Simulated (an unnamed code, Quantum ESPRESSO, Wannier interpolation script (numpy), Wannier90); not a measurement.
## SbAs: intrinsic spin Hall effect

Aim: the intrinsic spin Hall conductivity of SbAs and its change with filling.

Method: PBE, plane waves, spinors with spin–orbit coupling; Wannier interpolation on the unnamed code's states.

## Step 1: The starting structure

The structure is trigonal, space group R3m (No. 160). The conventional cell has a = 4.065 Å, b = 4.065 Å, c = 11.150 Å, α = 90.00°, β = 90.00°, γ = 120.00°. Sb has 6 As at 2.73 to 3.30 Å nearest. As has 6 Sb at 2.73 to 3.30 Å nearest. Farther neighbours are not listed.

Coordinates:

```cif
data_structure
_symmetry_space_group_name_H-M 'P 1'
_symmetry_Int_Tables_number 1
_cell_length_a 4.3957
_cell_length_b 4.3957
_cell_length_c 4.3957
_cell_angle_alpha 55.088
_cell_angle_beta 55.088
_cell_angle_gamma 55.088
_cell_volume 53.20
loop_
_atom_site_label
_atom_site_type_symbol
_atom_site_fract_x
_atom_site_fract_y
_atom_site_fract_z
_atom_site_occupancy
Sb1 Sb 0.22910 0.22910 0.22910 1
As2 As 0.77090 0.77090 0.77090 1
```

The cell is taken from the Materials Project. The cell comes from a database of computed structures and need not be a phase that has been made.

## Step 2: SCF on spinors

Without spin–orbit coupling the spin Hall conductivity of a non-magnetic crystal vanishes, so the run uses two-component states. It also sets the energy scale for the windows of the Wannier step. A path through the zone is solved too, as a test for the model.

Contents of input.yaml:

```yaml
crystal:
  lattice:
    - [2.0327141219, 1.1735880455, 3.7165943]
    - [-2.0327141219, 1.1735880455, 3.7165943]
    - [0.0, -2.3471760909, 3.7165943]
  atoms:
    - { symbol: Sb, position: [0.22909841, 0.22909841, 0.22909841] }
    - { symbol: As, position: [0.77089959, 0.77089959, 0.77089959] }
kpoints:
  mp_grid: { grid: [6, 6, 6] }
  band_path:
    path:
      - [0.0, 0.0, 0.0]
      - [-0.5, -0.5, -0.5]
      - [-0.2331403558, -0.7668596442, -0.5]
      - [0.2331403558, -0.5, -0.2331403558]
      - [0.0, -0.5, 0.0]
      - [0.0, 0.0, 0.0]
    npoints: 15
scf:
  occupations: { method: fermi_dirac, width: 0.05 }
  n_extra_bands: 8
  max_iter: 120
hamiltonian:
  xc: pbe
magnetization:
  noncollinear: true
  spin_orbit: true
output:
  write_bands: true
  eigenvalues: true
checkpoint:
  write: ck
basis:
  ecutwfc: "51.4 Ry"
```

The run is started by

```
$ dft run input.yaml --threads 2 --pin off --max-ram 6144MiB --backend cpu --events-out ev --progress --plain --runs-dir out
```

Numbers of over 12 decimals in the logs are rounded to 6 here.

The log of the run:

```text
scf.n_extra_bands = 8 over 30 filled bands (N_el = 30.0): the run solves 38 bands
Engine: dft, aarch64-unknown-linux-gnu
Pseudopotentials: kind: paw_fr
Pseudopotential: Sb, paw_fr, valence charge 15, recommended cutoff 420 eV (normal), Sb.paw#standard-fr
Pseudopotential: As, paw_fr, valence charge 15, recommended cutoff 420 eV (normal), As.paw#standard-fr
Functional definition: PBE
  parameter kappa = 0.804
  parameter beta = 0.066725
  exchange = pbe_x(kappa = kappa, mu = beta*pi^2/3)
  correlation = pbe_c(beta = beta)
non-collinear run that drives no moment, with spin-orbit: no starting moment large enough to seed its density (crystal.atoms[].spin), no starting occupations that ask for one, no magnetisation constraint and no magnetic field, so the semilocal B_xc is pinned to zero
Crystal: 2 atoms, lattice volume = 53.197 Å³
Basis set: ecut = 699.332627 eV, 2237 PW (Γ)
Bands: 38, of which v1, the nominal top of the filled ones, is band 30 counted from 1 (29 counted from 0)
Symmetry: 6 space group operations + 6 with time reversal
Magnetic group: BNS 160.66 (UNI 1296), of the structure as read, at distance tolerance 3.8e-5 Å
k-points: 32 of 216 (time reversal used)
Projection manifold: j_resolved (fully-relativistic pseudo-atomic orbitals)
Non-local potential: Sb, projectors of the file, l = 0: 2, l = 1: 4, l = 2: 4, l = 3: 4
Non-local potential: As, projectors of the file, l = 0: 2, l = 1: 4, l = 2: 6, l = 3: 2
PAW form: soft (Blöchl's): semilocal exchange-correlation on the pseudo side does not see the compensation charge
PAW one-centre angular grid: Sb, 590 points (default); XC on 96 Gauss nodes
PAW one-centre angular grid: As, 590 points (default); XC on 64 Gauss nodes
Initial density: superposition of atomic densities (chi_scale 0.1, normalization cell, long waves kept (reshape's long-wave potential 0.00 eV rms))
Initial wavefunctions: pseudopotential atomic-orbital guess
Functional: x = pbe(κ = 0.804, μ = 0.219515), c = pbe(β = 0.066725)
SCF iter   1: F=—  HF=-11343.222279 eV  |F-HF|=—  |Δ(HF+E_count)|=         —  Δρ=1.93e-2  dr2=1.54e-1  dr2_m=0.00e0 (ungated)  ethr=3.10e-3  |M|=0.00e0 ∫|m|=0.00e0 μB  |m|>n=0.0e0 m-floor=0.0e0 τ_xc=0.0e0  β_m=0.30  ⟨swp⟩=10.2  Hψ=6663  notcnv=0
preconditioner: auto → Kerker (q_TF=auto, 2.480 Å⁻¹)  [metal: Δε(μ)=0.029 eV  Ē_g=9.266 eV  σ=0.050 eV  W_gap=0.14  n_scr=14 (ndim 8)  ℏωp=16.1 eV  f_vac=0.000  D(μ)=0.32/eV (n_scr^D=0)]
spin=Noncollinear: Kerker preconditioning applied to the charge; magnetization (m_x, m_y, m_z) channels mix plain (no charge-response kernel on spin).
SCF iter   2: F=—  HF=-11343.218246 eV  |F-HF|=—  |Δ(HF+E_count)|=   4.03e-3  Δρ=1.51e-2  dr2=9.89e-2  dr2_m=0.00e0 (ungated)  ethr=5.13e-4  |M|=0.00e0 ∫|m|=0.00e0 μB  |m|>n=0.0e0 m-floor=0.0e0 τ_xc=0.0e0  β_m=0.59  ⟨swp⟩=1.2  Hψ=1478  notcnv=0  defer=11
SCF iter   3: F=—  HF=-11343.212609 eV  |F-HF|=—  |Δ(HF+E_count)|=   5.64e-3  Δρ=2.42e-3  dr2=3.66e-3  dr2_m=0.00e0 (ungated)  ethr=3.30e-4  |M|=0.00e0 ∫|m|=0.00e0 μB  |m|>n=0.0e0 m-floor=0.0e0 τ_xc=0.0e0  β_m=0.63  ⟨swp⟩=2.0  Hψ=1332  notcnv=0  defer=18
SCF iter   4: F=—  HF=-11343.212890 eV  |F-HF|=—  |Δ(HF+E_count)|=   2.81e-4  Δρ=1.23e-3  dr2=1.20e-3  dr2_m=0.00e0 (ungated)  ethr=1.22e-5  |M|=0.00e0 ∫|m|=0.00e0 μB  |m|>n=0.0e0 m-floor=0.0e0 τ_xc=0.0e0  β_m=0.82  ⟨swp⟩=2.6  Hψ=2117  notcnv=0  defer=27
SCF iter   5: F=—  HF=-11343.213322 eV  |F-HF|=—  |Δ(HF+E_count)|=   4.32e-4  Δρ=4.83e-4  dr2=2.23e-4  dr2_m=0.00e0 (ungated)  ethr=3.99e-6  |M|=0.00e0 ∫|m|=0.00e0 μB  |m|>n=0.0e0 m-floor=0.0e0 τ_xc=0.0e0  β_m=0.75  ⟨swp⟩=3.0  Hψ=2109  notcnv=0  defer=27
SCF iter   6: F=—  HF=-11343.213329 eV  |F-HF|=—  |Δ(HF+E_count)|=   7.09e-6  Δρ=2.40e-4  dr2=4.13e-5  dr2_m=0.00e0 (ungated)  ethr=7.43e-7  |M|=0.00e0 ∫|m|=0.00e0 μB  |m|>n=0.0e0 m-floor=0.0e0 τ_xc=0.0e0  β_m=0.88  ⟨swp⟩=2.0  Hψ=2109  notcnv=0  defer=27
SCF iter   7: F=—  HF=-11343.213358 eV  |F-HF|=—  |Δ(HF+E_count)|=   2.86e-5  Δρ=6.05e-5  dr2=1.75e-6  dr2_m=0.00e0 (ungated)  ethr=1.38e-7  |M|=0.00e0 ∫|m|=0.00e0 μB  |m|>n=0.0e0 m-floor=0.0e0 τ_xc=0.0e0  β_m=0.92  ⟨swp⟩=2.0  Hψ=1469  notcnv=0  defer=27
SCF iter   8: F=-11343.213360 eV  HF=-11343.213360 eV  |F-HF|=1.01e-7  |Δ(HF+E_count)|=   2.07e-6  Δρ=1.25e-5  dr2=8.15e-8  dr2_m=0.00e0 (ungated)  ethr=3.33e-10  |M|=0.00e0 ∫|m|=0.00e0 μB  |m|>n=0.0e0 m-floor=0.0e0 τ_xc=0.0e0  ⟨swp⟩=6.8  Hψ=4698  notcnv=0
SCF 1 converged in 8 iterations: F = -11343.213360 eV  dr2 = 8.15e-8
  greatest PAW one-centre occupation: 0.999 electrons in one spin orbital (limit 2), on the As atom at site 1 (counted from 0), in its partial waves of l = 2
NSCF: frozen V_eff on 76 k-points
SCF converged after 8 iterations
Magnetization: |M| = 0.0000 μB,  M = (+0.0000, +0.0000, +0.0000) μB
Absolute magnetization: 0.0000 μB (∫|m|)
  site 0: m = (+0.0000, +0.0000, +0.0000) μB, |m| = 0.0000 μB  (R = 1.13 Å)
  site 1: m = (+0.0000, +0.0000, +0.0000) μB, |m| = 0.0000 μB  (R = 1.13 Å)
Free energy (F): -11343.213360 eV
Harris-Foulkes:  -11343.213360 eV  (|F-HF|=1.01e-7)
Internal energy: -11343.211036 eV  (E = F + TS)
E sigma→0 (E₀):  -11343.212198 eV
Entropy (-TS):   -0.002324 eV (-1.162 meV/atom)
Fermi energy:    9.844593 eV
--- Per-component energies (eV) ---
  E_band       = -414.449780
  E_kinetic    = 308.964707
  E_local      = -3353.529910  (includes V_loc(G=0)·N_el)
  E_nonlocal   = -307.946487
  E_hartree    = 1687.368622
  E_xc         = -217.639810
  E_vxc        = -175.269686  (∫ρ·V_xc dr)
  E_paw        = -6412.733443  (= ΣΔE_a)
  E_vpaw       = -261.406983  (= ΣTr[D̂ρ^β])
  E_aug_tail   = -0.000003  (compensation charges beyond the density's cutoff)
  E_ewald      = -3047.694711
  E_smearing   = -0.002324  (= −TS)
  E_closure    = 0.000000  (closes the sum)
  Σ components = -11343.213360   (vs F -11343.213360, Δ=0.00e0)
--- Band table (eV; the first three rows and the last of 32) ---
  k-point 0: bands = [... 26 lower, 8.0438, 8.0438, 8.2631, 8.2631, 11.6960, 11.6960, 12.6099, 12.6099, ... 4 higher]
  k-point 1: bands = [... 26 lower, 7.9422, 7.9810, 8.2974, 8.3650, 11.5703, 11.5718, 12.0629, 12.2183, ... 4 higher]
  k-point 2: bands = [... 26 lower, 7.7018, 7.7169, 8.8267, 8.9463, 10.4099, 10.5764, 11.0148, 11.0363, ... 4 higher]
  k-point 31: bands = [... 26 lower, 8.5663, 8.5663, 9.2810, 9.2810, 10.4215, 10.4215, 10.7881, 10.7881, ... 4 higher]
```

Run time: 27 s. Hardware: 2 threads of Arm Neoverse V2, shared host; peak memory 0.7 GiB; 54 s of CPU time.

Reading the cycles: dr2 is the Hartree energy of the density residual (eV), the measure of convergence; HF is the Harris–Foulkes estimate of the energy, which meets the free energy F at convergence.

Numbers from this step:

```yaml
fermi_energy: 9.845 eV
```

The run, held to time reversal, converged; its Fermi energy lies at 9.84 eV on this program's zero.

## Step 3: Wannier functions

Hall sums need up to millions of k-points, far too many to solve directly. Wannier functions carry the Hamiltonian from a coarse mesh to any point. States in the frozen window are kept exactly on the mesh, and the wide outer window gives the s and p orbitals states to project on.

Trial orbitals: Sb 5s, Sb 5p, As 4s and As 4p (16 spinor functions). The windows are counted from the Fermi energy of the run before: outer to 11.0 eV above it, frozen to 0.8 eV.

input.yaml, the sections that differ from step 2:

```yaml
kpoints:
  mp_grid: { grid: [6, 6, 6] }
checkpoint:
  read: ck
output:
  wannier:
    kmesh: [4, 4, 4]
    projections:
      - { species: Sb, l: s, shell: 5 }
      - { species: Sb, l: p, shell: 5 }
      - { species: As, l: s, shell: 4 }
      - { species: As, l: p, shell: 4 }
    seedname: w
    disentanglement: { window: [-3.82, 20.87], frozen_window: [-3.82, 10.68] }
# crystal, scf, hamiltonian, magnetization, basis: as in step 2
```

The log of the run:

```text
[...]
Crystal: 2 atoms, lattice volume = 53.197 Å³
Basis set: ecut = 699.332627 eV, 2237 PW (Γ)
Bands: 38, of which v1, the nominal top of the filled ones, is band 30 counted from 1 (29 counted from 0)
Symmetry: 6 space group operations + 6 with time reversal
[...]
k-points: 32 of 216 (time reversal used)
Projection manifold: j_resolved (fully-relativistic pseudo-atomic orbitals)
[...]
Stability of the state it starts from, as read at its close in the noncollinear treatment: not read negative (Ritz values of 1 − χ₀K, real part plus size of imaginary part, from 1.0 to 1.1, by its mixing steps under the symmetry group of the SCF that read it)
[...]
iter 1 solved again at ethr=6.07e-7 eV; its pass at ethr=3.10e-3 eV (dr2=1.82e-4 eV) is discarded
SCF iter   1: F=—  HF=-11343.213361 eV  |F-HF|=—  |Δ(HF+E_count)|=         —  Δρ=1.24e-5  dr2=7.92e-8  dr2_m=0.00e0 (ungated)  ethr=6.07e-7  |M|=0.00e0 ∫|m|=0.00e0 μB  |m|>n=0.0e0 m-floor=0.0e0 τ_xc=0.0e0  β_m=0.30  ⟨swp⟩=2.8  Hψ=9480  notcnv=0
eigensolver tolerance schedule: the retry pair's looser diagonalisation over-reported the residual by 2300.57 of it (diagonalisation noise at 0.82 of the residual, at the tolerance the schedule requests for it); recorded, not acted on — ethr = c·dr2/N_el stays at c = 1.0e-1
[...]
SCF iter   2: F=—  HF=-11343.213360 eV  |F-HF|=—  |Δ(HF+E_count)|=   1.18e-6  Δρ=1.03e-5  dr2=5.93e-8  dr2_m=0.00e0 (ungated)  ethr=2.64e-10  |M|=0.00e0 ∫|m|=0.00e0 μB  |m|>n=0.0e0 m-floor=0.0e0 τ_xc=0.0e0  β_m=0.65  ⟨swp⟩=6.3  Hψ=4142  notcnv=0
SCF iter   3: F=-11343.213360 eV  HF=-11343.213360 eV  |F-HF|=9.59e-10  |Δ(HF+E_count)|=   7.77e-8  Δρ=3.76e-6  dr2=1.14e-8  dr2_m=0.00e0 (ungated)  ethr=1.98e-10  |M|=0.00e0 ∫|m|=0.00e0 μB  |m|>n=0.0e0 m-floor=0.0e0 τ_xc=0.0e0  ⟨swp⟩=1.0  Hψ=2883  notcnv=0
SCF 1 converged in 3 iterations: F = -11343.213360 eV  dr2 = 1.14e-8
[...]
NSCF: frozen V_eff on 15 k-points
the Wannier pass solved 15 of the 64 points of its mesh, and has the states at the others by symmetry: states obtained by the crystal's operations at points that were solved too leave a residual of 3.70e-13 eV (read by the count's bands and the next), within 5.56e-6 eV
[...]
SCF converged after 3 iterations
Magnetization: |M| = 0.0000 μB,  M = (+0.0000, +0.0000, +0.0000) μB
Absolute magnetization: 0.0000 μB (∫|m|)
  site 0: m = (+0.0000, +0.0000, +0.0000) μB, |m| = 0.0000 μB  (R = 1.13 Å)
  site 1: m = (+0.0000, +0.0000, +0.0000) μB, |m| = 0.0000 μB  (R = 1.13 Å)
Free energy (F): -11343.213360 eV
[...]
Internal energy: -11343.211036 eV  (E = F + TS)
E sigma→0 (E₀):  -11343.212198 eV
Entropy (-TS):   -0.002324 eV (-1.162 meV/atom)
Fermi energy:    9.844582 eV
[...]
--- Band table (eV; the first three rows and the last of 32) ---
  k-point 0: bands = [... 26 lower, 8.0438, 8.0438, 8.2630, 8.2630, 11.6960, 11.6960, 12.6099, 12.6099, ... 4 higher]
  k-point 1: bands = [... 26 lower, 7.9421, 7.9810, 8.2974, 8.3650, 11.5703, 11.5718, 12.0629, 12.2183, ... 4 higher]
  k-point 2: bands = [... 26 lower, 7.7018, 7.7169, 8.8267, 8.9463, 10.4100, 10.5764, 11.0148, 11.0363, ... 4 higher]
  k-point 31: bands = [... 26 lower, 8.5662, 8.5662, 9.2810, 9.2810, 10.4215, 10.4215, 10.7881, 10.7881, ... 4 higher]
```

Wall time 38 s (2 threads); peak memory 0.75 GiB; 74 s of CPU time.

The run wrote the overlaps, projections and energies for the next step.

(Continued in part 2 of 3.)

[Logs and program files are shortened in this print: banners, set-up blocks, solver, clock and traceback lines can be left out without a mark of their own.]

[Logs are printed without paths, hosts, clocks, repeated set-up lines and the standing remarks that a program may print on its own settings, such as how far it seeks lower states.]

[Hosts, paths, dates, database ids (printed as entryN), source tags and the programs' standing remarks are cut or masked in the printed files.]

[Where a cell is said to come from a database of computed structures, the database is the Materials Project.]

[Lattice constants of own cells that a recipe calls measured were typed without a cited source.]

[This study's Quantum ESPRESSO runs used version 7.5.]
